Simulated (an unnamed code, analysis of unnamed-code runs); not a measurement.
# C_i (4-fold void) (−1) in a 60-atom cell of MgB2C2 (Pnnm), part 2 of 2

One charge state (−1) of a self-interstitial in MgB2C2 (Pnnm), run in a cell of 60 host atoms with 1 C put in.

unnamed code; plane-wave PAW DFT, PBEsol; relaxation and single points of a defect supercell at fixed charge in a uniform background.

So far: The starting structure; Relaxation, PBEsol.

### Step 2. Relaxation, PBEsol (continued)

Level of this step: plane-wave PAW DFT, PBEsol; relaxation of all atoms of a defect supercell at fixed charge in a uniform background; PAW set soft_1 (unnamed code).

Relaxation path:

```
step  energy less that of the first step (eV)  largest force component (eV/Å)
   1                                   0.0000                          3.2114
   2                                  -1.9640                          1.4805
   3                                  -2.5874                          1.3075
   4                                  -2.9883                          1.9674
   5                                  -3.4355                          1.8363
   6                                  -3.8323                          1.5233
   7                                  -4.1409                          1.0877
   8                                  -4.3241                          0.2876
   9                                  -4.3212                          0.3563
  10                                  -4.3496                          0.0720
  11                                  -4.3284                          0.2683
  12                                  -4.3502                          0.1104
  13                                  -4.3557                          0.0110
  14                                  -4.3556                          0.0497
  15                                  -4.3557                          0.0110
  16                                  -4.3556                          0.0496
  17                                  -4.3558                          0.0039
```

Relaxation steps 9, 11, 14, 16 were tried and not accepted.

The atoms that moved most (Å, from the sites as typed, ahead of the random displacement, the mean shift of all atoms taken out):

```
atom      dx      dy      dz  length
 C61  -0.871  -0.764  -0.242   1.183
 C16   0.006  -0.635   0.004   0.635
 Mg1   0.191  -0.100   0.004   0.215
 C39  -0.014   0.129   0.010   0.130
 C19  -0.014   0.129  -0.002   0.130
  B6  -0.020  -0.124   0.004   0.126
 Mg2  -0.092   0.068   0.004   0.115
 C37   0.086  -0.047   0.006   0.098
```

The largest force component ends at 0.0039 eV/Å, within the tolerance of 0.01 eV/Å. The energy fell by 4.36 eV, counted from the randomly displaced start.

Neighbours of C61 at the end:

```
atom  distance (Å)
 C16         1.519
 B11         1.628
 B31         1.628
 Mg3         2.140
Mg23         2.140
  B6         2.378
 C17         2.717
 C37         2.717
```

Among the atoms that came to bonding distance: B11–C61 1.63 Å (from 2.38); C16–C61 1.52 Å (from 2.07); B31–C61 1.63 Å (from 2.07).

### Step 3. Levels and charges at this geometry

This run also reports how far each state near the gap is spread, and the spin density at the nuclei.

qm1_M1.point/input.yaml reads:

```yaml
crystal:
  checkpoint: "../qm1_M1.relax_smeared.run"
  host: checkpoint
total_charge: -1
basis:
  ecutwfc: 420
  xc_grid: 2
hamiltonian:
  xc: pbesol
  pseudopotentials: { kind: paw, paw: { folder: soft_1 }, xc_functional: pbe }
kpoints:
  mp_grid: { grid: [1, 1, 1] }
magnetization:
  spin_polarized: true
  initial_magnetization: 1
  spin_locking: { lock_magnetization: hard }
scf:
  occupations: { method: fermi_dirac, width: 0.01 }
  max_iter: 100
output:
  forces: true
  eigenvalues: true
  charged_corrections:
    epsilon: [10.49, 6.47, 9.36]
    static_epsilon: [15.97, 10.3, 13.23]
    defect_position: [0.25, 0.75, 0.196341]
  eigenstates: { localisation: true }
  populations: true
  efg: {}
  band_densities: [{ bands: [v1, v1] }, { bands: [c1, c1] }]
  write_density: true
  write_potential: true
  volumetric_format: npy
checkpoint:
  read: "../qm1_M1.relax_smeared.run"
  write: "../qm1_M1.point.run"
  compress: false
  write_wavefunctions: false
  write_every: 100000
```

Launch:

```
> dft run input.yaml --threads 4 --pin off --max-ram 7536MiB --backend cpu --events-out ev --progress --plain --runs-dir out
```

Numbers of over 12 decimals in the logs are rounded to 6 here.

Log:

```text
[...]
crystal.checkpoint: the structure is that of <dir>, a `relax` run, at its step 17: its result, under pbesol at a charge of -1 e; 61 atoms read, 0 with a starting moment; crystal.structure_sha256 for this input is
[...]
Crystal: 61 atoms, lattice volume = 549.435 Å³
Basis set: ecut = 420 eV, 10723 PW (Γ), exchange–correlation on 120×120×120 points (8 copies of the dense FFT grid, shifted against one another)
Bands: 208, of which v1, the nominal top of the filled ones, is band 147 counted from 1 (146 counted from 0)
Symmetry: 1 space group operations
[...]
k-points: 1
[...]
Starting moments: Σ|m| = 1 μB on 61 of 61 sites; this step starts from the density that it was given
[...]
SCF iter   1: F=—  HF=-32772.152806 eV  |F-HF|=—  |Δ(HF+E_count)|=         —  Δρ=8.53e-7 (↑6.00e-7 ↓8.53e-7)  dr2=1.23e-8  dr2_m=2.63e-10  M=1.000 μB ∫|m|=1.131 μB  β_m=0.30  ethr=1.33e-11  ⟨swp⟩=3.5  Hψ=991  notcnv=0
[...]
SCF iter   2: F=-32772.152806 eV  HF=-32772.152806 eV  |F-HF|=5.09e-11  |Δ(HF+E_count)|=  6.91e-10  Δρ=5.08e-7 (↑3.99e-7 ↓5.08e-7)  dr2=3.30e-9  dr2_m=1.33e-10  M=1.000 μB ∫|m|=1.131 μB  ethr=4.21e-12  ⟨swp⟩=7.0  Hψ=1767  notcnv=0
SCF 1 converged in 2 iterations: F = -32772.152806 eV  dr2 = 3.30e-9
[...]
SCF converged after 2 iterations
Magnetization: 1.0000 μB (147.0000 up, 146.0000 down)
Absolute magnetization: 1.1300 μB (∫|ρ↑−ρ↓|, with the PAW one-centre terms)
[...]
Per-site moments (μB) at R_I (Å): [(0.00719961, 0.864852), (0.000649291, 0.930607), (0.00597539, 0.882791), [... 58 left out ...]
Free energy (F): -32772.152806 eV
[...]
Internal energy: -32772.152806 eV  (E = F + TS)
E sigma→0 (E₀):  -32772.152806 eV
Fermi energy:    8.586272 (↑ 9.074896, ↓ 8.516455) eV
[...]
--- Forces (eV/Å), atoms counted from 1 ---
  atom   1  Mg     0.00022280     0.00284905    -0.00021078
  atom   2  Mg    -0.00068078     0.00079817    -0.00012639
  [... 6 atoms left out ...]
  atom   9  B      0.00077396     0.00060425    -0.00018861
  [... 1 atom left out ...]
  atom  11  B     -0.00021709     0.00065238     0.00132397
  [... 2 atoms left out ...]
  atom  14  C      0.00106716    -0.00040600    -0.00022341
  [... 1 atom left out ...]
  atom  16  C     -0.00278347     0.00032952    -0.00075011
  [... 6 atoms left out ...]
  atom  23  Mg    -0.00042680    -0.00094397    -0.00170716
  atom  24  Mg    -0.00000835    -0.00040181     0.00111118
  [... 4 atoms left out ...]
  atom  29  B      0.00067745    -0.00042649     0.00042153
  [... 1 atom left out ...]
  atom  31  B      0.00017186     0.00128316    -0.00080539
  [... 5 atoms left out ...]
  atom  37  C      0.00135056    -0.00053217     0.00001182
  [... 23 atoms left out ...]
  atom  61  C      0.00241397     0.00003352     0.00008305
  max |Σ_I F_I| component: 3.09e-5 eV/Å
--- PAW observables at the nuclei: V_zz in 10²¹ V/m², potentials from the cell's mean, atoms counted from 1 ---
  [... 16 lines on atoms farther from the defect left out ...]
  atom   9  B  V_zz =    +3.060265   η = 0.2146   by run symmetry: allowed
            electrostatic potential = -324.953294 V   contact ρ = 482.388154 e/Å³   contact ρ_s (e/Å³): all electrons -0.002606, valence -0.002368
  [... 2 lines on atoms farther from the defect left out ...]
  atom  11  B  V_zz =    -0.672330   η = 0.9055   by run symmetry: allowed
[...]
atom  14  C  V_zz =    +3.100434   η = 0.1309   by run symmetry: allowed
[...]
atom  16  C  V_zz =    +1.453610   η = 0.7509   by run symmetry: allowed
[...]
atom  23  Mg V_zz =    -1.210372   η = 0.8135   by run symmetry: allowed
[...]
atom  24  Mg V_zz =    +0.496338   η = 0.8546   by run symmetry: allowed
[...]
atom  29  B  V_zz =    +3.060069   η = 0.2146   by run symmetry: allowed
[...]
atom  31  B  V_zz =    -0.671532   η = 0.9055   by run symmetry: allowed
[...]
atom  37  C  V_zz =    +2.552857   η = 0.3620   by run symmetry: allowed
[...]
atom  61  C  V_zz =    +1.919575   η = 0.9749   by run symmetry: allowed
[...]
F Makov-Payne    = n/a  (the rows are of the electrons' constant alone; dft place-levels tells what screens the charge)
[...]
--- Band table (eV) ---
[...]
--- Löwdin populations: 61 sites ---
  site symbol       q [e]    m [muB]
     0     Mg      8.3440    -0.0023
     1     Mg      8.3156    -0.0005
  [... 6 atoms left out ...]
     8      B      3.1572    -0.0010
  [... 1 atom left out ...]
    10      B      3.1811     0.0075
  [... 2 atoms left out ...]
    13      C      4.5995     0.0057
  [... 1 atom left out ...]
    15      C      4.3701     0.1667
  [... 6 atoms left out ...]
    22     Mg      8.3398     0.0023
    23     Mg      8.3215    -0.0006
  [... 4 atoms left out ...]
    28      B      3.1572    -0.0010
  [... 1 atom left out ...]
    30      B      3.1812     0.0075
  [... 5 atoms left out ...]
    36      C      4.6304     0.0699
  [... 23 atoms left out ...]
    60      C      4.5364     0.2527
  spilling = 0.005243 (of n_electrons = 293.000000)
--- Band densities, each state counted as filled ---
  window                                       electrons  max residual (eV)  cut levels
  bands: [v1, v1]                    1.000000 + 1.000000             1.7e-5           0
  bands: [c1, c1]                    1.000000 + 1.000000             1.2e-5           0
```

It took 9.9 s on 4 threads of Arm Neoverse V1, shared host; peak memory 0.89 GiB; 37 s of CPU time.

From eigenstates.tsv, first k-point; energies on the run's zero. The participation number counts the atoms that a state is spread over, of 61; bands count from 0.

```
spin  band  energy (eV)  occupation  participation  largest share on  share
down   140        7.116        1.00           19.9               C35   0.08
down   141        7.203        1.00           28.3               C61   0.10
down   142        7.617        1.00           28.0               C35   0.05
down   143        7.779        1.00           26.3               C20   0.05
down   144        8.273        1.00           44.1               C13   0.03
down   145        8.302        1.00           19.9               C16   0.14
down   146        8.730        0.00           16.9               C61   0.15
down   147        9.733        0.00           31.9               B50   0.07
down   148        9.982        0.00           25.9               B10   0.07
down   149       10.409        0.00           35.4               C61   0.08
down   150       10.786        0.00           32.3               B52   0.09
  up   141        7.133        1.00           30.5               C61   0.09
  up   142        7.591        1.00           27.7               C35   0.06
  up   143        7.771        1.00           25.7               C20   0.05
  up   144        8.221        1.00           40.8               C61   0.05
  up   145        8.237        1.00           20.2               C16   0.14
  up   146        8.443        1.00           18.1               C61   0.13
  up   147        9.707        0.00           32.0               B50   0.07
  up   148        9.972        0.00           26.0               B10   0.07
  up   149       10.345        0.00           39.3               C61   0.07
  up   150       10.761        0.00           31.6               B52   0.09
  up   151       10.913        0.00           42.2                B5   0.08
```

Under PBEsol at the zone centre alone, the highest filled state is spin up, spread over 18 of 61 atoms, and the lowest empty one, 0.29 eV above it, is spin down, spread over 17 of 61 atoms.

Valence electrons by atom (Löwdin), nearest atoms first, with the excess over far atoms of the same element, which can also hold differences between inequivalent host sites (the log counts sites from 0):

```
atom  distance from the centre (Å)  electrons  excess
 C61                          1.18      4.536  -0.085
 B31                          2.03      3.181   0.002
 C14                          2.12      4.600  -0.022
 B29                          2.14      3.157  -0.022
 B11                          2.32      3.181   0.002
  B9                          2.43      3.157  -0.022
Mg24                          2.53      8.321  -0.002
Mg23                          2.54      8.340   0.016
```

The largest moments in the atoms' spheres: C61 0.10, C16 0.08, C13 0.03, B6 0.03, C17 0.03, C37 0.03 μB.

Isotropic hyperfine couplings from the contact spin densities (Fermi contact term with core polarisation, no dipolar part), the largest:

```
atom  isotope  distance from the centre (Å)  contact spin density (e/Å³)  A (MHz)
  B6      11B                          3.54                        0.144     30.6
 C61      13C                          1.18                        0.103     17.1
 C16      13C                          2.59                       0.0942     15.7
 C57      13C                          4.51                       0.0405      6.8
 C13      13C                          3.66                       0.0324      5.4
 B11      11B                          2.32                      -0.0214     -4.6
 B31      11B                          2.03                      -0.0214     -4.6
Mg23     25Mg                          2.54                        0.104     -4.2
 Mg3     25Mg                          2.79                        0.104     -4.2
 B45      11B                          4.00                      -0.0183     -3.9
```

Spin density in the ab plane at fractional z = 0.196, through the centre, with atoms of Mg and B and C within 0.45 Å of it.

Values in e/Å³, 13 rows by 16 columns, each cell a mean:
```
0.03 0.02 0.01 0.00 0.00 0.00 0.00 0.00 0.00 0.00 0.00 0.00 0.01 0.01 0.00 0.02
0.06 0.10 0.02 0.00 0.00 0.00 0.00 0.00 0.00 0.00 0.00 0.00 0.03 0.05 0.02 0.01
0.01 0.07 0.04 0.00 0.00 0.00 0.00 0.00 0.00 0.00 0.00 0.00 0.01 0.04 0.08 0.04
0.03 0.05 0.12 0.04 0.01 0.00 0.00 0.00 0.00 0.00 0.00 0.00 0.00 0.00 0.01 0.08
0.07 0.01 0.01 0.02 0.00 0.00 0.00 0.00 0.00 0.00 0.00 0.00 0.00 0.00 0.01 0.08
0.02 0.01 0.00 0.00 0.00 0.00 0.00 0.00 0.00 0.00 0.00 0.00 0.00 0.00 0.00 0.01
0.00 0.00 0.00 0.00 0.01 0.01 0.00 0.00 0.00 0.00 0.00 0.00 0.00 0.00 0.00 0.00
0.00 0.00 0.00 0.00 0.00 0.01 0.00 0.00 0.00 0.00 0.00 0.00 0.00 0.00 0.00 0.00
0.01 0.00 0.00 0.00 0.01 0.01 0.01 0.02 0.01 0.00 0.00 0.00 0.00 0.00 0.00 0.01
0.03 0.01 0.00 0.00 0.00 0.00 0.00 0.00 0.02 0.00 0.00 0.00 0.00 0.00 0.00 0.01
0.03 0.00 0.00 0.00 0.00 0.00 0.00 0.00 0.01 0.01 0.00 0.00 0.00 0.00 0.01 0.03
0.01 0.01 0.00 0.00 0.00 0.00 0.00 0.00 0.00 0.00 0.00 0.00 0.00 0.00 0.00 0.01
0.00 0.00 0.00 0.00 0.00 0.00 0.00 0.00 0.00 0.00 0.00 0.00 0.01 0.00 0.00 0.00
```
Columns run along a (8.5 Å), rows up along b (8.5 Å). Atoms in or near the plane, at fractional coordinates: Mg at (0.01, 0.47), Mg at (0.49, 0.01), B at (0.31, 0.41), B at (0.80, 0.92), B at (0.20, 0.08), B at (0.69, 0.57), C at (0.00, 0.22), C at (0.51, 0.72), C at (0.51, 0.28), C at (0.95, 0.74), C at (0.10, 0.79).

Valence density in the ab plane at fractional z = 0.196, through the centre, with atoms of Mg and B and C within 0.45 Å of it. It is the smooth field of the valence electrons, not physical close to the nuclei.

Values in e/Å³, 13 rows by 16 columns, each cell a mean:
```
 0  0  0  0  0  0  0  1  4  1  0  1  1  1  0  0
 1  1  1  0  0  0  0  0  0  0  0  0  0  1  1  0
 1  2  1  0  0  0  0  1  1  0  0  0  0  1  1  1
 1  1  1  0  0  0  0  1  2  1  0  0  0  0  1  2
 1  0  0  0  0  0  0  0  1  1  1  0  0  0  0  1
 1  0  0  0  0  0  0  0  0  0  1  1  1  0  0  1
12  2  0  0  1  0  0  0  0  0  0  0  1  0  0  4
 4  2  0  0  1  1  1  0  0  0  0  0  0  0  0  1
 0  0  0  0  0  0  1  1  1  0  0  0  0  0  0  1
 1  1  0  0  0  0  0  1  2  1  0  0  0  0  1  1
 1  1  1  0  0  0  0  0  1  1  0  0  0  0  0  1
 1  1  1  1  0  0  0  1  1  0  0  0  0  0  0  0
 0  0  0  1  1  0  0  9 10  1  0  0  0  0  0  0
```
Columns run along a (8.5 Å), rows up along b (8.5 Å). Atoms in or near the plane, at fractional coordinates: Mg at (0.01, 0.47), Mg at (0.49, 0.01), B at (0.31, 0.41), B at (0.80, 0.92), B at (0.20, 0.08), B at (0.69, 0.57), C at (0.00, 0.22), C at (0.51, 0.72), C at (0.51, 0.28), C at (0.95, 0.74), C at (0.10, 0.79).

Electrostatic potential energy in the ab plane at fractional z = 0.196, through the centre, with atoms of Mg and B and C within 0.45 Å of it. With pseudopotentials it is smooth inside the atoms' cores, unlike the true potential.

Values in eV, 13 rows by 16 columns, each cell a mean:
```
  7   8  10   9   8   9   6 -13 -30 -11   5  -3 -26 -16   5   8
  1  -7   6  12  12  11   9   7   5   6   8   5 -15 -22   0   7
-11 -39 -26   8  13  12   7 -10  -7   9  11  11   9   4 -13 -18
-18  -9 -12   7  12  12   8 -22 -40  -7   9  11  12  11 -11 -39
  0   7   8  11  12  12  10   5  -7  -3 -10  -8   7  11   8  -1
 -7   6   9  10  10  10   8   7   7   6 -18 -31  -8   8   4 -10
-44 -18   6   4  -9  -4   6   6   6   7   5  -4   1   8   2 -34
-30 -21   4   4 -22 -30  -4   6   7   9  10  11  11  10   8  -6
  4   5   8   9   3  -8  -2 -18 -18   6  12  12  12  11   8   4
-24   4  10  11  11  10   8 -16 -38  -9  11  12  13  12   5 -24
-33  -9   1   3   9  10   8   6   1   4  10  12  13  12  10 -11
  4   3 -19 -28  -4   7  -1 -15  -5   7  10  11  12  11  10   8
  7   7  -2 -19  -8   6  -6 -43 -41  -8   7   6   5   8   9   7
```
Columns run along a (8.5 Å; values clipped at the 3rd and 97th percentile), rows up along b (8.5 Å). Atoms in or near the plane, at fractional coordinates: Mg at (0.01, 0.47), Mg at (0.49, 0.01), B at (0.31, 0.41), B at (0.80, 0.92), B at (0.20, 0.08), B at (0.69, 0.57), C at (0.00, 0.22), C at (0.51, 0.72), C at (0.51, 0.28), C at (0.95, 0.74), C at (0.10, 0.79).

From the caveats of place-levels on the PBEsol run of this state at the zone centre alone, each cut to its opening words:

- charge −1 (1 μB): it parts from the run at its places by a charge that spreads by about 2.3 Å along one vector (1.3 Å or more is wide), by its potential at epsilon [10.49, 6.47, [...]
- charge −1 (1 μB): its only k-point is the zone centre, where a defect's energies can be off by tenths of an eV or more
- charge −1 (1 μB): its displacements don't fall off away from the defect: farther atoms stand 0.06 Å off the host's places
- charge −1 (1 μB): flagged: stability check not made

### Step 4. What came out

```json
{"charge": "−1", "total moment": "1.00 μB, locked in the input", "energy gained in the first finished relaxation of this state as set up": "4.36 eV, from the start as set up", "largest displacement from the places given at the start": "1.18 Å", "neighbours of C61": "C 1.52, B 1.63, B 1.63, Mg 2.14, Mg 2.14, B 2.38 Å", "correction by place-levels, image charge and alignment (PBEsol)": "-0.01 eV", "highest filled state at the first k-point": "spin up, spread over 18 of 61 atoms", "lowest empty state at the first k-point": "0.29 eV above it, spin down, spread over 17 of 61 atoms", "largest contact hyperfine coupling": "31 MHz (11B, B6)"}
```

At charge −1 the cell relaxes by 4.36 eV from its start (a figure that depends in part on that start) in its first finished relaxation; after the last one (PBEsol) atoms stand up to 1.18 Å from the places given at the start; at the first k-point the highest filled state is spread over 18 of 61 atoms and the lowest empty one lies 0.29 eV above it. place-levels (PBEsol) holds charge −1 at 1 μB, and puts (0/−1) at 0.39 eV above the valence top, with a gap of 1.25 eV. The energy fell by 4.356 eV from the randomly displaced start; against the sites as typed, C61 ends farthest off, by 1.18 Å, once the mean shift is taken out. C61 ends 1.18 Å from where it was put, so the defect's name tells the start alone. Against a neutral run at the same places, place-levels reads the difference in charge as wide (2.31 Å where it is widest against the cell, wide from 1.34 Å); the carrier so read can be that of either run. Limits: sampling at the zone centre alone can move energies of charged and open-shell states by tenths of an eV or more in cells of this size; the images are only 8.3 Å apart; PBEsol makes the gap too small and tends to spread out bound carriers.

[Logs are printed without paths, hosts, clocks, repeated set-up lines and the standing remarks that a program may print on its own settings, such as how far it seeks lower states.]

[Hosts, paths, dates, database ids (printed as entryN), source tags and the programs' standing remarks are cut or masked in the printed files.]

[A defect's name tells the site on which it was built; relaxed atoms can leave that site.]

[For some hosts the program warned that the k-mesh of the response run may be too coarse for force constants and the static dielectric constant; such warnings are not shown here.]
